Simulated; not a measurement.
# ZnO (P6_3mc): Si_Zn, q = +2, part 2 of 2

Wanted: the geometry of Si_Zn at charge +2 in ZnO (P6_3mc), and the states that it brings. We take a cell of 72 host atoms with 1 Zn taken out and 1 Si put in.

Plane-wave PAW DFT, PBE; relaxation and single points of a defect supercell at fixed charge in a uniform background.

So far: The starting structure; Relaxing the atoms, PBE.

## Step 3: Single point on the relaxed structure

Level of this step: plane-wave PAW DFT, PBE; single point of a charged defect supercell on the structure relaxed with PBE; PAW set soft_1.

The relaxed structure is kept and the sampling changed to a 2×2×2 shifted mesh. This run also reports how far each state near the gap is spread.

The sampling is now a 2×2×2 shifted mesh.

File qp2.point/input.yaml:

```yaml
crystal:
  checkpoint: "../qp2.relax_smeared.run"
  host: checkpoint
total_charge: 2
basis:
  ecutwfc: 420
  xc_grid: 2
hamiltonian:
  xc: pbe
  pseudopotentials: { kind: paw, paw: { folder: soft_1 } }
kpoints:
  mp_grid: { grid: [2, 2, 2], shift: [0.5, 0.5, 0.5] }
scf:
  occupations: { method: fermi_dirac, width: 0.01 }
  max_iter: 60
output:
  forces: true
  eigenvalues: true
  charged_corrections:
    epsilon: [5.21, 5.21, 5.27]
    static_epsilon: [10.46, 10.46, 11.47]
    defect_position: [0.444444, 0.555556, 0.000729]
  eigenstates: { localisation: true }
  populations: true
  band_densities: [{ bands: [v1, v1] }, { bands: [c1, c1] }]
  write_density: true
  write_potential: true
  volumetric_format: npy
checkpoint:
  read: "../qp2.relax_smeared.run"
  write: "../qp2.point.run"
  compress: false
  write_wavefunctions: false
  write_every: 100000
```

Run with:

```console
dft run input.yaml --threads 4 --pin off --max-ram 7536MiB --backend cpu --events-out ev --progress --plain --runs-dir out
```

Numbers of over 12 decimals in the logs are rounded to 6 here.

Output:

```text
[...]
Warning: the atoms were moved onto the symmetric positions of the space group found under crystal.symmetry.tolerance 1.0e-5 (fractional; [...]
Warning: crystal.symmetry: narrowed to the stabiliser of the k-point mesh — unitary ops 6 → 2; [...]
Warning: checkpoint.read: the run can stay near the saved state's solution: 58 site(s) moved relative to the saved geometry (max |Δs| = 6.341e-6 fractional); [...]
crystal.checkpoint: the structure is that of <dir>, a `relax` run, at its step 8: its result, under pbe at a charge of 2 e; 72 atoms read, 0 with a starting moment; crystal.structure_sha256 for this input is
[...]
Crystal: 72 atoms, lattice volume = 887.815 Å³
Basis set: ecut = 420 eV, 17399 PW (Γ), exchange–correlation on 144×144×144 points (8 copies of the dense FFT grid, shifted against one another)
Bands: 391, of which v1, the nominal top of the filled ones, is band 319 counted from 1 (318 counted from 0)
Symmetry: 2 space group operations
k-points: 3 of 8 (time reversal used)
[...]
iter 1 solved again at ethr=1.74e-5 eV; its pass at ethr=3.10e-3 eV (dr2=1.11e-1 eV) is discarded
[...]
SCF iter  10: F=-137262.118394 eV  HF=-137262.118394 eV  |F-HF|=6.11e-10  |Δ(HF+E_count)|=  1.75e-10  Δρ=1.01e-6  dr2=7.60e-9  ethr=1.57e-11  ⟨swp⟩=7.3  Hψ=6820  notcnv=0
SCF 1 converged in 10 iterations: F = -137262.118394 eV  dr2 = 7.60e-9
[...]
SCF converged after 10 iterations
Free energy (F): -137262.118394 eV
[...]
Internal energy: -137262.118394 eV  (E = F + TS)
E sigma→0 (E₀):  -137262.118394 eV
Fermi energy:    7.375112 eV
[...]
--- Forces (eV/Å), atoms counted from 1 ---
  atom   1  Zn    -0.00019980     0.00826331    -0.02860798
  atom   2  Zn    -0.00124643     0.02249713    -0.02338498
  [... 6 atoms left out ...]
  atom   9  Zn     0.02029251     0.01271553    -0.03220015
  [... 3 atoms left out ...]
  atom  13  Zn     0.00209388     0.00106133     0.00725287
  [... 2 atoms left out ...]
  atom  16  O     -0.08357890    -0.04871190    -0.04529903
  [... 16 atoms left out ...]
  atom  33  Zn    -0.02144868     0.01238340    -0.03282849
  atom  34  Si    -0.00001682     0.00000971     0.01236111
  atom  35  O      0.00040408    -0.00023330     0.15038844
  [... 4 atoms left out ...]
  atom  40  O      0.08305426    -0.04795140    -0.04474581
  atom  41  Zn    -0.00086571    -0.02393159    -0.03220015
  [... 3 atoms left out ...]
  atom  45  Zn     0.00012780    -0.00234401     0.00725287
  [... 2 atoms left out ...]
  atom  48  O      0.00039629     0.09673740    -0.04529903
  [... 24 atoms left out ...]
  max |Σ_I F_I| component: 1.88e-4 eV/Å
[...]
F Makov-Payne    = n/a  (the rows are of the electrons' constant alone; dft place-levels tells what screens the charge)
[...]
--- Band table (eV) ---
[...]
[... further k-points left out ...]
--- Löwdin populations: 72 sites ---
  site symbol       q [e]
     0     Zn     10.5555
     1     Zn     10.5584
  [... 6 atoms left out ...]
     8     Zn     10.5526
  [... 3 atoms left out ...]
    12     Zn     10.5535
  [... 2 atoms left out ...]
    15      O      6.9950
  [... 16 atoms left out ...]
    32     Zn     10.5526
    33     Si      2.4827
    34      O      6.9997
  [... 4 atoms left out ...]
    39      O      6.9950
    40     Zn     10.5526
  [... 3 atoms left out ...]
    44     Zn     10.5535
  [... 2 atoms left out ...]
    47      O      6.9950
  [... 24 atoms left out ...]
  spilling = 0.009173 (of n_electrons = 638.000000)
--- Band densities, each state counted as filled ---
  window                                       electrons  max residual (eV)  cut levels
  bands: [v1, v1]                               2.000000             2.0e-9           0
  bands: [c1, c1]                               2.000000             2.0e-4           0
```

Run time: 3.1 min. Hardware: 4 threads of Arm Neoverse N1, shared host; peak memory 4.7 GiB; 12 min of CPU time.

Under PBE at a 2×2×2 shifted mesh the largest force component on this structure is 0.15 eV/Å, so it isn't at rest in these settings.

From eigenstates.tsv, first k-point; energies on the run's zero. The participation number counts the atoms that a state is spread over, of 72; bands count from 0.

```tsv
spin	band	energy (eV)	occupation	participation	largest share on	share
both	313	6.183	2.00	45.3	O7	0.05
both	314	6.245	2.00	43.8	O52	0.04
both	315	6.261	2.00	42.4	O55	0.05
both	316	6.283	2.00	44.2	O36	0.06
both	317	6.383	2.00	50.3	O23	0.04
both	318	6.479	2.00	42.3	O52	0.05
both	319	8.723	0.00	70.1	O56	0.02
both	320	9.519	0.00	58.1	Zn10	0.03
both	321	9.562	0.00	59.0	Zn26	0.03
both	322	9.821	0.00	69.2	Zn13	0.02
both	323	10.386	0.00	54.9	Zn9	0.03
```

Under PBE at the first k-point of a 2×2×2 shifted mesh, the highest filled state is spread over 42 of 72 atoms, and the lowest empty one, 2.24 eV above it, is spread over 70 of 72 atoms.

Valence electrons by atom (Löwdin), nearest atoms first, with the excess over far atoms of the same element, which can also hold differences between inequivalent host sites (the log counts sites from 0):

```tsv
atom	distance from the centre (Å)	electrons	excess
Si34	0.00	2.483	-
O48	1.68	6.995	-0.261
O16	1.68	6.995	-0.261
O40	1.68	6.995	-0.261
O35	1.68	7.000	-0.257
Zn41	3.28	10.553	-0.003
Zn9	3.28	10.553	-0.003
Zn33	3.28	10.553	-0.003
```

Smooth density of the highest filled band in the ac plane at fractional y = 0.556, through the centre, with atoms of Zn and O and Si within 0.45 Å of it.

Values in units of 1e-2 Å⁻³, 13 rows by 16 columns, each cell a mean:
```
0.0 0.2 0.1 0.0 0.0 0.0 0.0 0.0 0.0 0.0 0.0 0.0 0.2 0.1 0.1 0.1
0.0 0.0 0.0 0.0 0.0 0.0 0.0 0.0 0.0 0.0 0.0 0.0 0.0 0.0 0.0 0.0
0.0 0.0 0.0 0.0 0.0 0.0 0.0 0.0 0.0 0.0 0.0 0.0 0.0 0.0 0.0 0.1
0.3 1.9 2.0 0.2 0.0 0.1 0.8 1.5 0.4 0.0 0.1 0.7 2.5 1.1 0.1 0.1
0.2 1.0 0.9 0.1 0.0 0.1 0.7 1.0 0.3 0.0 0.0 0.4 1.1 0.6 0.0 0.0
0.0 0.3 0.3 0.0 0.0 0.0 0.1 0.2 0.0 0.0 0.0 0.1 0.4 0.2 0.0 0.0
0.2 4.1 3.4 0.1 0.2 0.1 1.3 3.8 0.2 0.1 0.2 0.6 5.8 1.4 0.2 0.3
0.1 0.0 0.0 0.1 0.4 0.2 0.0 0.0 0.0 0.3 0.3 0.0 0.0 0.0 0.3 0.5
0.0 0.0 0.0 0.0 0.0 0.0 0.0 0.0 0.0 0.0 0.0 0.0 0.0 0.0 0.0 0.0
0.0 0.1 0.1 0.0 0.0 0.0 0.0 0.0 0.0 0.0 0.0 0.1 0.1 0.1 0.0 0.0
0.1 1.3 1.1 0.1 0.0 0.0 0.2 0.3 0.1 0.0 0.0 0.4 1.6 0.7 0.0 0.0
0.0 0.0 0.0 0.0 0.0 0.0 0.1 0.1 0.0 0.0 0.0 0.0 0.0 0.0 0.0 0.0
0.0 0.4 0.3 0.0 0.0 0.0 0.0 0.0 0.0 0.0 0.0 0.0 0.5 0.1 0.0 0.0
```
Columns run along a (9.8 Å), rows up along c (10.6 Å). Atoms in or near the plane, at fractional coordinates: Zn at (0.11, 0.00), O at (0.11, 0.19), Zn at (0.11, 0.50), O at (0.11, 0.69), Si at (0.44, 0.00), O at (0.44, 0.16), Zn at (0.44, 0.50), O at (0.44, 0.69), Zn at (0.78, 0.00), O at (0.78, 0.19), Zn at (0.78, 0.50), O at (0.78, 0.69).

Smooth density of the lowest empty band in the ac plane at fractional y = 0.556, through the centre, with atoms of Zn and O and Si within 0.45 Å of it.

Ten steps, logarithmic in the rise over the least value, from '0' (0.05 × 1e-2 Å⁻³) to '9' (3.60 × 1e-2 Å⁻³), each cell a mean:
```
2345332012233332210334533100
2445441011234431100345543110
2344432100234321001344443111
3333333332223333333333333333
3211234444311123444321123444
2135313443124313444224422344
1489831332279841342169961233
1489841221379951231279962232
1246511221146521222135531232
3221223333221123333321123333
3333343333332234333433334333
3346433223336533222336633211
1234321001234422101224422100
0233320000233321000123331000
1233321001234332000123332100
2223333333333333333223333332
3221234444433334444321123444
3123213454310024454213312344
1378732443035402343158851233
1589841331279840232179962232
1267511220268740222046641232
2211223322124311223221122333
3323343322332233223443334333
3356443112332233112436623322
```
Columns run along a (9.8 Å), rows up along c (10.6 Å). Atoms in or near the plane, at fractional coordinates: Zn at (0.11, 0.00), O at (0.11, 0.19), Zn at (0.11, 0.50), O at (0.11, 0.69), Si at (0.44, 0.00), O at (0.44, 0.16), Zn at (0.44, 0.50), O at (0.44, 0.69), Zn at (0.78, 0.00), O at (0.78, 0.19), Zn at (0.78, 0.50), O at (0.78, 0.69).

Electrostatic potential energy in the ac plane at fractional y = 0.556, through the centre, with atoms of Zn and O and Si within 0.45 Å of it. With pseudopotentials it is smooth inside the atoms' cores, unlike the true potential.

Ten even steps from '_' (-49 eV) to '@' (11 eV), each cell a mean:
```
%%==..__::**@@@@@@%%**--======%%%%@@@@%%--____::##@@@@@@
@@%%**++##@@@@@@@@@@%%**++**##%%@@@@@@@@%%**++##@@@@@@@@
@@@@@@@@@@@@@@@@@@@@@@@@%%@@@@@@@@@@@@@@@@@@@@@@@@@@@@@@
@@@@@@@@@@@@@@@@@@@@@@@@@@@@@@@@@@@@@@@@@@@@@@@@@@@@@@@@
@@@@@@@@@@@@@@@@@@@@@@@@@@@@@@@@@@@@@@@@@@@@@@@@@@@@@@@@
@@@@%%%%%%@@@@%%%%@@@@@@%%%%@@@@%%%%%%@@@@%%%%@@@@%%%%%%
@@%%==::==%%@@%%%%@@%%++----##@@%%%%@@@@**----**@@@@%%%%
@@##--..--%%@@@@@@@@%%==..::**@@@@@@@@@@++::::++@@@@@@@@
@@@@##++##@@@@@@@@@@@@##++**@@@@@@@@@@@@%%****%%@@@@@@@@
@@@@%%%%%%@@@@@@@@@@@@@@%%%%@@@@@@@@@@@@@@%%%%@@@@@@@@@@
@@**--::--##@@@@@@@@%%==::--**@@@@@@@@%%++::::++%%@@@@@@
%%--______++@@@@@@@@++..____--%%@@@@@@##::____..**@@@@@@
%%++..__..**@@@@@@@@**..____==%%@@@@@@##--____::##@@@@@@
@@%%**++**%%@@@@@@@@%%**==++%%@@@@@@@@@@##++++##@@@@@@@@
@@@@@@@@@@@@@@@@@@@@@@@@@@@@@@@@@@@@@@@@@@@@@@@@@@@@@@@@
@@@@@@@@@@@@@@@@@@@@@@@@@@@@@@@@@@@@@@@@@@@@@@@@@@@@@@@@
@@@@@@@@@@@@@@@@@@@@@@@@@@@@@@@@@@@@@@@@@@@@@@@@@@@@@@@@
@@@@@@%%@@@@@@%%%%@@@@@@@@@@@@@@%%%%%%@@@@%%%%@@@@%%%%%%
@@%%==--==%%@@%%%%@@@@%%**##@@@@@@%%@@@@**----**@@@@%%%%
@@##--..--%%@@@@@@@@%%==::::##@@@@@@@@@@++::::++@@@@@@@@
@@@@**++##@@@@@@@@@@%%==::--##@@@@@@@@@@%%++++%%@@@@@@@@
@@@@%%##%%@@@@@@@@@@@@##++**%%@@@@@@@@@@@@%%##%%@@@@@@@@
@@**::::==##@@@@@@@@##======**%%@@@@@@%%++::::==%%@@@@@@
%%--______++@@@@@@%%++==##++==##@@@@@@##::____..**@@@@@@
```
Columns run along a (9.8 Å; values clipped at the 3rd and 97th percentile), rows up along c (10.6 Å). Atoms in or near the plane, at fractional coordinates: Zn at (0.11, 0.00), O at (0.11, 0.19), Zn at (0.11, 0.50), O at (0.11, 0.69), Si at (0.44, 0.00), O at (0.44, 0.16), Zn at (0.44, 0.50), O at (0.44, 0.69), Zn at (0.78, 0.00), O at (0.78, 0.19), Zn at (0.78, 0.50), O at (0.78, 0.69).

From the caveats of place-levels on the PBE run of this state at a 2×2×2 shifted mesh, each cut to its opening words:

- charge +2: it parts from the run at its places by a charge that spreads by about 3.9 Å along one vector (1.5 Å or more is wide), by its potential at epsilon [5.21, 5.21, [...]

## Step 4: What came out

```json
{
 "charge": "+2",
 "total moment": "none, the run has no spin polarisation",
 "energy gained in the first finished relaxation of this state as set up": "4.75 eV, from the randomly displaced start",
 "largest displacement from the ideal sites": "0.32 Å",
 "neighbours of Si34": "O 1.68, O 1.68, O 1.68, O 1.68, Zn 3.28, Zn 3.28, Zn 3.28, Zn 3.29, Zn 3.29, Zn 3.29, Zn 3.32, Zn 3.32, Zn 3.32, Zn 3.32 Å",
 "move of Si34 off its site": "0.01 Å",
 "highest filled state at the first k-point": "spread over 42 of 72 atoms",
 "lowest empty state at the first k-point": "2.24 eV above it, spread over 70 of 72 atoms"
}
```

**Reading.** At charge +2 the cell relaxes by 4.75 eV from its start (a figure that depends in part on that start) in its first finished relaxation; after the last one (PBE) atoms stand up to 0.32 Å from the ideal sites; at the first k-point the highest filled state is spread over 42 of 72 atoms and the lowest empty one lies 2.24 eV above it. place-levels (PBE) holds charge +2 at 0 μB (lowest) and 2 μB (1.72 eV over the lowest). The energy fell by 4.749 eV from the randomly displaced start; against the sites as typed, O16 ends farthest off, by 0.32 Å, once the mean shift is taken out. Against a neutral run at the same places, place-levels reads the difference in charge as wide (3.92 Å where it is widest against the cell, wide from 1.48 Å); the carrier so read can be that of either run. What this leaves open: PBE makes the gap too small and tends to spread out bound carriers; force components of up to 0.15 eV/Å remain in a run at the final settings.

[Logs are printed without paths, hosts, clocks, repeated set-up lines and the standing remarks that a program may print on its own settings, such as how far it seeks lower states.]

[Hosts, paths, dates, database ids (printed as entryN), source tags and the programs' standing remarks are cut or masked in the printed files.]

[A defect's name tells the site on which it was built; relaxed atoms can leave that site.]

[For some hosts the program warned that the k-mesh of the response run may be too coarse for force constants and the static dielectric constant; such warnings are not shown here.]
